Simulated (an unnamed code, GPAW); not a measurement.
## MgBr2 (model structure) sheet: optical absorption

A sheet has no bulk dielectric constant, so the results for MgBr2 (model structure) are given per area. The structure is a model built here, which may or may not match a known phase. The cell is first relaxed with the unnamed code.

Main program and level: GPAW 26.7.0; DFT, PBE, plane-wave PAW (GPAW data sets), scalar-relativistic, RPA, optical limit.

## Step 1: Set-up

The cell holds 3 atoms: 2 Br and 1 Mg. Its edges and angles: a = 3.893 Å, b = 3.893 Å, c = 29.846 Å, α = 90.0°, β = 90.0°, γ = 60.0°. All Mn replaced by Mg in a single layer of MnBr2. Vacuum lies along c. The height across the vacuum is the one that the program set for its solve, not the one typed.

## Step 2: Relaxation

The structure was built or cut out here, so it is relaxed before any spectrum is computed.

This step: DFT, PBE, plane-wave PAW, default files, scalar-relativistic, relaxation (unnamed code).

Contents of input.yaml:

```yaml
crystal:
  lattice:
    - [3.8929017874, 2.9e-09, 0.0]
    - [1.9464508912, 3.3713518437, 0.0]
    - [0.0, 0.0, 19.00877751]
  atoms:
    - { symbol: Br, position: [0.6666666667, 0.6666666667, 0.42048234] }
    - { symbol: Br, position: [0.3333333333, 0.3333333333, 0.57951766] }
    - { symbol: Mg, position: [0.0, 0.0, 0.5] }
  periodic: [true, true, false]
kpoints:
  mp_grid: { grid: [7, 7, 1] }
scf:
  occupations: { method: fermi_dirac, width: 0.05 }
hamiltonian:
  xc: pbe
output:
  forces: true
  stress: true
  write_density: true
  write_potential: true
  elf: true
  volumetric_format: npy
relax:
  f_tol: 0.02
  max_steps: 50
  cell: {}
```

Command:

```
> dft run input.yaml --threads 1 --pin off --max-ram 4096MiB --backend cpu --events-out ev --progress --plain --runs-dir out
```

Numbers of over 12 decimals in the logs are rounded to 6 here.

Output:

```text
Warning: crystal.periodic: the lattice vector that does not repeat stood 0.000° off the slab's normal, 19.009 Å along it as the deck builds it. The run solves the slab on a vector along the normal, 29.846 Å long, with every atom where it was (on the deck's vector they left 15.99 Å outside them, and the widest stretch free of ions among them is 1.51 Å). A fractional position that the run reports is one of the run's ce [...]
crystal.periodic: the lattice vector that does not repeat stood 0.000° off the slab's normal, 19.009 Å along it as the deck builds it. The run solves the slab on a vector along the normal, 29.846 Å long, with every atom where it was (on the deck's vector they left 15.99 Å outside them, and the widest stretch free of ions among them is 1.51 Å). A fractional position that the run reports is one of the run's cell, which [...]
Engine: dft, aarch64-unknown-linux-gnu
Pseudopotentials: kind: paw
Pseudopotential: Br, paw, valence charge 7, recommended cutoff 420 eV (normal), Br.paw
Pseudopotential: Mg, paw, valence charge 10, recommended cutoff 420 eV (normal), Mg.paw
Functional definition: PBE
  parameter kappa = 0.804
  parameter beta = 0.066725
  exchange = pbe_x(kappa = kappa, mu = beta*pi^2/3)
  correlation = pbe_c(beta = beta)
Crystal: 3 atoms, lattice volume = 391.711 Å³
Basis set: ecut = 420 eV, 7791 PW (Γ), exchange–correlation on 54×54×400 points (8 copies of the dense FFT grid, shifted against one another)
Bands: 16, of which v1, the nominal top of the filled ones, is band 12 counted from 1 (11 counted from 0)
Symmetry: 12 space group operations
Space group: P-3m1 (ITA 164), of the structure as read, at distance tolerance 7.3e-5 Å
k-points: 8 of 49
Non-local potential: Br, projectors of the file, l = 0: 2, l = 1: 2, l = 2: 2
Non-local potential: Mg, projectors of the file, l = 0: 3, l = 1: 2, l = 2: 1
PAW form: soft (Blöchl's): semilocal exchange-correlation on the pseudo side does not see the compensation charge
PAW one-centre angular grid: Br, 110 points (default); XC on 64 Gauss nodes
PAW one-centre angular grid: Mg, 110 points (default); XC on 64 Gauss nodes
Initial density: superposition of atomic densities (neutral atoms: chi_scale 0, normalization atom), corrected by the library's trained network
Initial wavefunctions: pseudopotential atomic-orbital guess
Functional: x = pbe(κ = 0.804, μ = 0.219515), c = pbe(β = 0.066725)
SCF iter   1: F=—  HF=-7494.684468 eV  |F-HF|=—  |Δ(HF+E_count)|=         —  Δρ=3.11e-4  dr2=5.27e-4  ethr=1.77e-3  ⟨swp⟩=14.9  Hψ=1213  notcnv=0
preconditioner: auto → none  [insulator: Δε(μ)=4.730 eV  Ē_g=11.480 eV  σ=0.050 eV  W_gap=1.00  n_scr=16 (ndim 8)  ℏωp=7.5 eV  f_vac=0.766  D(μ)=0.00/eV (n_scr^D=0)  ε∞_Penn≈1.4]
SCF iter   2: F=—  HF=-7494.685841 eV  |F-HF|=—  |Δ(HF+E_count)|=   1.37e-3  Δρ=2.18e-4  dr2=5.00e-4  ethr=2.19e-6  ⟨swp⟩=4.4  Hψ=439  notcnv=0
SCF iter   3: F=—  HF=-7494.685770 eV  |F-HF|=—  |Δ(HF+E_count)|=   7.08e-5  Δρ=1.02e-4  dr2=3.16e-5  ethr=2.08e-6  ⟨swp⟩=2.0  Hψ=172  notcnv=0
SCF iter   4: F=—  HF=-7494.685831 eV  |F-HF|=—  |Δ(HF+E_count)|=   6.12e-5  Δρ=3.33e-5  dr2=5.82e-6  ethr=1.32e-7  ⟨swp⟩=3.2  Hψ=262  notcnv=0
SCF iter   5: F=—  HF=-7494.685835 eV  |F-HF|=—  |Δ(HF+E_count)|=   3.89e-6  Δρ=1.25e-5  dr2=3.61e-7  ethr=2.42e-8  ⟨swp⟩=2.1  Hψ=180  notcnv=0
SCF iter   6: F=-7494.685837 eV  HF=-7494.685837 eV  |F-HF|=5.02e-8  |Δ(HF+E_count)|=   1.69e-6  Δρ=3.12e-6  dr2=8.68e-8  ethr=4.17e-10  ⟨swp⟩=14.0  Hψ=1122  notcnv=0
SCF 1 converged in 6 iterations: F = -7494.685837 eV  dr2 = 8.68e-8
  greatest PAW one-centre occupation: 1.000 electrons in one spin orbital (limit 2), on the Mg atom at site 2 (counted from 0), in its partial waves of l = 0
relax step   1: F+E_penalty+E_count = -7494.68583651 eV  Δ(F+E_penalty+E_count) = +0.000e0 eV  max|allowed force component| = 4.511e-2 eV/Å  Δτ_max = 0.0000 Å  P = -0.192 N/m  Ω = 391.711 Å³  fix = [c, alpha, beta]  reactions: c -0.000 N/m  (6 SCF iters, dr2 threshold 1.00e-7 eV, accepted)
Crystal: 3 atoms, lattice volume = 391.099 Å³
Basis set: ecut = 420 eV, 7767 PW (Γ), exchange–correlation on 54×54×400 points (8 copies of the dense FFT grid, shifted against one another)
Initial density: handed on by an earlier stage of this run
Initial wavefunctions: those handed on with the density
iter 1 solved again at ethr=1.85e-6 eV; its pass at ethr=3.10e-3 eV (dr2=4.44e-4 eV) is discarded
SCF iter   1: F=—  HF=-7494.686226 eV  |F-HF|=—  |Δ(HF+E_count)|=         —  Δρ=2.14e-4  dr2=4.87e-4  ethr=1.85e-6  ⟨swp⟩=3.8  Hψ=1034  notcnv=0
preconditioner: auto → none  [insulator: Δε(μ)=4.776 eV  Ē_g=11.515 eV  σ=0.050 eV  W_gap=1.00  n_scr=16 (ndim 8)  ℏωp=7.5 eV  f_vac=0.768  D(μ)=0.00/eV (n_scr^D=0)  ε∞_Penn≈1.4]
SCF iter   2: F=—  HF=-7494.686117 eV  |F-HF|=—  |Δ(HF+E_count)|=   1.10e-4  Δρ=1.04e-4  dr2=1.10e-4  ethr=1.85e-6  ⟨swp⟩=2.1  Hψ=182  notcnv=0
SCF iter   3: F=—  HF=-7494.686065 eV  |F-HF|=—  |Δ(HF+E_count)|=   5.22e-5  Δρ=5.09e-5  dr2=9.19e-6  ethr=4.57e-7  ⟨swp⟩=2.4  Hψ=187  notcnv=0
SCF iter   4: F=—  HF=-7494.686063 eV  |F-HF|=—  |Δ(HF+E_count)|=   1.25e-6  Δρ=1.02e-5  dr2=2.88e-7  ethr=3.83e-8  ⟨swp⟩=2.5  Hψ=202  notcnv=0
SCF iter   5: F=-7494.686063 eV  HF=-7494.686063 eV  |F-HF|=1.65e-8  |Δ(HF+E_count)|=   9.40e-8  Δρ=2.01e-6  dr2=2.71e-8  ethr=5.30e-10  ⟨swp⟩=14.0  Hψ=1137  notcnv=0
SCF 2 converged in 5 iterations: F = -7494.686063 eV  dr2 = 2.71e-8
relax step   2: F+E_penalty+E_count = -7494.68606336 eV  Δ(F+E_penalty+E_count) = -2.268e-4 eV  max|allowed force component| = 3.950e-2 eV/Å  Δτ_max = 0.0139 Å  P = -0.016 N/m  Ω = 391.099 Å³  energy of the carried Pulay correction = +7.539e-6 eV  fix = [c, alpha, beta]  reactions: c -0.000 N/m  (5 SCF iters, dr2 threshold 1.27e-7 eV, accepted)
Crystal: 3 atoms, lattice volume = 390.542 Å³
Basis set: ecut = 420 eV, 7743 PW (Γ), exchange–correlation on 54×54×400 points (8 copies of the dense FFT grid, shifted against one another)
iter 1 solved again at ethr=3.53e-7 eV; its pass at ethr=3.10e-3 eV (dr2=8.47e-5 eV) is discarded
SCF iter   1: F=—  HF=-7494.686456 eV  |F-HF|=—  |Δ(HF+E_count)|=         —  Δρ=1.10e-4  dr2=9.86e-5  ethr=3.53e-7  ⟨swp⟩=4.4  Hψ=1061  notcnv=0
preconditioner: auto → none  [insulator: Δε(μ)=4.767 eV  Ē_g=11.504 eV  σ=0.050 eV  W_gap=1.00  n_scr=16 (ndim 8)  ℏωp=7.5 eV  f_vac=0.767  D(μ)=0.00/eV (n_scr^D=0)  ε∞_Penn≈1.4]
SCF iter   2: F=—  HF=-7494.686429 eV  |F-HF|=—  |Δ(HF+E_count)|=   2.71e-5  Δρ=5.01e-5  dr2=2.00e-5  ethr=3.53e-7  ⟨swp⟩=2.0  Hψ=173  notcnv=0
SCF iter   3: F=—  HF=-7494.686425 eV  |F-HF|=—  |Δ(HF+E_count)|=   4.74e-6  Δρ=2.55e-5  dr2=2.89e-6  ethr=8.33e-8  ⟨swp⟩=2.4  Hψ=177  notcnv=0
SCF iter   4: F=—  HF=-7494.686424 eV  |F-HF|=—  |Δ(HF+E_count)|=   4.07e-7  Δρ=8.76e-6  dr2=2.60e-7  ethr=1.20e-8  ⟨swp⟩=3.0  Hψ=216  notcnv=0
SCF iter   5: F=-7494.686424 eV  HF=-7494.686424 eV  |F-HF|=2.86e-10  |Δ(HF+E_count)|=   1.14e-8  Δρ=1.64e-6  dr2=9.92e-9  ethr=4.06e-10  ⟨swp⟩=13.5  Hψ=1090  notcnv=0
SCF 3 converged in 5 iterations: F = -7494.686424 eV  dr2 = 9.92e-9
relax step   3: F+E_penalty+E_count = -7494.68642423 eV  Δ(F+E_penalty+E_count) = -3.609e-4 eV  max|allowed force component| = 1.986e-3 eV/Å  Δτ_max = 0.0076 Å  P = -0.050 N/m  Ω = 390.542 Å³  energy of the carried Pulay correction = +1.441e-5 eV  fix = [c, alpha, beta]  reactions: c -0.000 N/m  (5 SCF iters, dr2 threshold 9.75e-8 eV, accepted)
[...]
relax step   4: F+E_penalty+E_count = -7494.68647783 eV  Δ(F+E_penalty+E_count) = -5.361e-5 eV  max|allowed force component| = 2.027e-3 eV/Å  Δτ_max = 0.0017 Å  P = -0.026 N/m  Ω = 389.959 Å³  energy of the carried Pulay correction = +2.161e-5 eV  fix = [c, alpha, beta]  reactions: c -0.000 N/m  (5 SCF iters, dr2 threshold 3.74e-9 eV, accepted)
Initial wavefunctions: pseudopotential atomic-orbital guess (no wavefunctions were taken with the density)
iter 1 solved again at ethr=7.08e-6 eV; its pass at ethr=3.10e-3 eV (dr2=1.70e-3 eV) is discarded
SCF iter   1: F=—  HF=-7494.686466 eV  |F-HF|=—  |Δ(HF+E_count)|=         —  Δρ=2.57e-6  dr2=8.43e-9  ethr=7.08e-6  ⟨swp⟩=4.1  Hψ=1600  notcnv=0
eigensolver tolerance schedule: the retry pair's looser diagonalisation over-reported the residual by 201610.75 of it (diagonalisation noise at an unbounded share of the residual, at the tolerance the schedule requests for it); recorded, not acted on — ethr = c·dr2/N_el stays at c = 1.0e-1
preconditioner: auto → none  [insulator: Δε(μ)=4.765 eV  Ē_g=11.505 eV  σ=0.050 eV  W_gap=1.00  n_scr=16 (ndim 8)  ℏωp=7.5 eV  f_vac=0.767  D(μ)=0.00/eV (n_scr^D=0)  ε∞_Penn≈1.4]
SCF iter   2: F=—  HF=-7494.686451 eV  |F-HF|=—  |Δ(HF+E_count)|=   1.47e-5  Δρ=1.53e-6  dr2=5.13e-9  ethr=3.51e-11  ⟨swp⟩=7.2  Hψ=549  notcnv=0
SCF iter   3: F=—  HF=-7494.686451 eV  |F-HF|=—  |Δ(HF+E_count)|=  3.57e-10  Δρ=9.96e-7  dr2=1.16e-9  ethr=2.14e-11  ⟨swp⟩=2.4  Hψ=176  notcnv=0
SCF iter   4: F=—  HF=-7494.686451 eV  |F-HF|=—  |Δ(HF+E_count)|=  8.65e-10  Δρ=4.84e-7  dr2=3.87e-10  ethr=4.84e-12  ⟨swp⟩=2.4  Hψ=185  notcnv=0
SCF iter   5: F=—  HF=-7494.686451 eV  |F-HF|=—  |Δ(HF+E_count)|=  2.01e-10  Δρ=1.42e-7  dr2=2.70e-11  ethr=1.61e-12  ⟨swp⟩=2.5  Hψ=193  notcnv=0
SCF iter   6: F=-7494.686451 eV  HF=-7494.686451 eV  |F-HF|=8.19e-12  |Δ(HF+E_count)|=  2.91e-11  Δρ=2.91e-8  dr2=1.01e-12  ethr=1.00e-12  ⟨swp⟩=13.0  Hψ=926  notcnv=0
SCF 5 converged in 6 iterations: F = -7494.686451 eV  dr2 = 1.01e-12
relax step   5: F+E_penalty+E_count = -7494.68645096 eV  Δ(F+E_penalty+E_count) = +2.687e-5 eV  max|allowed force component| = 2.016e-3 eV/Å  Δτ_max = 0.0000 Å  P = -0.025 N/m  Ω = 389.959 Å³  fix = [c, alpha, beta]  reactions: c -0.000 N/m  stress off target by 2.55e-2 N/m on what of the cell is left free  SCF on the basis re-selected at this cell (its energy is not comparable with the rows above)  (6 SCF iters)
basis re-selected at this cell: Δ(F+E_penalty+E_count) = +2.687e-5 eV, ΔP = +0.000 N/m vs the last step (what re-selecting the basis moved, of the pressure what is left beyond the Pulay correction that the steps carried, after the strain that the cell walked since its last selection, with what the two solves' SCF thresholds leave and, on support functions, any second-order correction that the steps lacked; it is no m [...]
SCF converged after 6 iterations
Free energy (F): -7494.686451 eV
Harris-Foulkes:  -7494.686451 eV  (|F-HF|=8.19e-12)
Internal energy: -7494.686451 eV  (E = F + TS)
E sigma→0 (E₀):  -7494.686451 eV
Fermi energy:    -5.002847 eV
--- Per-component energies (eV) ---
  E_band       = -639.912182
  E_kinetic    = 343.233222
  E_local      = -26068.645017  (includes V_loc(G=0)·N_el)
  E_nonlocal   = 235.965959
  E_hartree    = 12573.531805
  E_xc         = -558.417832
  E_vxc        = -245.074959  (∫ρ·V_xc dr)
  E_paw        = -4786.294027  (= ΣΔE_a)
  E_vpaw       = -52.454982  (= ΣTr[D̂ρ^β])
  E_aug_tail   = -0.000007  (compensation charges beyond the density's cutoff)
  E_ewald      = 10765.939446
  E_smearing   = -0.000000  (= −TS)
  E_closure    = -0.000000  (closes the sum)
  Σ components = -7494.686451   (vs F -7494.686451, Δ=0.00e0)
--- Forces (eV/Å), atoms counted from 1 ---
  atom   1  Br     0.00000000     0.00000000     0.00201593
  atom   2  Br    -0.00000000    -0.00000000    -0.00201593
  atom   3  Mg     0.00000000    -0.00000000     0.00000000
  max |Σ_I F_I| component: 4.63e-18 eV/Å
--- 2D stress c σ (N/m, compression-positive) ---
       -0.025485       0.000000       0.000000
        0.000000      -0.025485       0.000000
        0.000000       0.000000      -0.000000
  P = ½ c Tr σ = -0.0255 N/m
--- Band table (eV; the first three rows and the last of 8) ---
  k-point 0: bands = [... 8 lower, -7.7358, -7.7358, -7.4211, -7.4211, -2.6564, -1.4019 (-1.4019°), -0.3101, -0.1670]
  k-point 1: bands = [... 8 lower, -7.9460, -7.9102, -7.6876, -7.4765, -1.9900, -0.7596 (-0.7596°), -0.1021, -0.0191]
  k-point 2: bands = [... 8 lower, -8.5835, -8.2258, -7.7281, -7.6391, -1.4461, -0.6685 (-0.6685°), 0.2457, 0.7057]
  k-point 7: bands = [... 8 lower, -9.4533, -8.8377, -8.1049, -7.8439, -1.0884, 0.5602, 0.8436, 1.7843]
  ° read free of the cell's end (the report's vacuum.weakly_bound_levels)
--- Relaxed structure (4 steps of the walk, 4 accepted, 1 SCFs on fresh bases) ---
  F+E_penalty+E_count = -7494.68645096 eV   max|allowed force component| = 2.016e-3 eV/Å   (the final SCF, on the basis selected at the relaxed cell)
  cell:  # Å, volume = 389.9590 Å³
    - [3.884187, 2.886898317258899e-9, 0]
    - [1.942093, 3.363804, 0]
    - [0, 0, 29.846134]
  atoms:
    - { symbol: Br, position: [0.666667, 0.666667, 0.267956] }
    - { symbol: Br, position: [0.333333, 0.333333, 0.368936] }
    - { symbol: Mg, position: [0, 0, 0.318446] }
```

It took 14 s on 1 thread of Arm Neoverse V2, shared host; peak memory 0.47 GiB.

With the open boundary the program solves in a cell lengthened to 29.8 Å along the normal; volumes below are of that cell.

The steps of the relaxation:

| step | energy less that of the first step (eV) | largest force component (eV/Å) | volume (Å³) |
| --- | --- | --- | --- |
| 1 | 0.0000 | 0.0451 | 391.71 |
| 2 | -0.0002 | 0.0395 | 391.10 |
| 3 | -0.0006 | 0.0020 | 390.54 |
| 4 | -0.0006 | 0.0020 | 389.96 |
| 5* | -0.0006 | 0.0020 | 389.96 |

Relaxation steps marked * repeat the geometry before them on a plane-wave basis chosen anew for their cell, so energy and pressure can jump there.

The run keeps the 12 symmetry operations that it works with, so distortions that break them were not tested.

| cell as run | before | after | change |
| --- | --- | --- | --- |
| a (Å) | 3.893 | 3.884 | -0.2 % |
| b (Å) | 3.893 | 3.884 | -0.2 % |

Final coordinates:

```xyz
3
Lattice="3.8842 0.0000 0.0000 1.9421 3.3638 0.0000 0.0000 0.0000 29.8461" Properties=species:S:1:pos:R:3
Br    3.8842    2.2425    7.9974
Br    1.9421    1.1213   11.0113
Mg    0.0000    0.0000    9.5044
```

The relaxation ends with a largest force component of 0.0020 eV/Å.

(Continued in part 2 of 2.)

[Machine, clock and banner lines and Python warnings are left out of the logs.]

[Logs are printed without paths, hosts, clocks, repeated set-up lines and the standing remarks that a program may print on its own settings, such as how far it seeks lower states.]

[Hosts, paths, dates, database ids (printed as entryN), source tags and the programs' standing remarks are cut or masked in the printed files.]
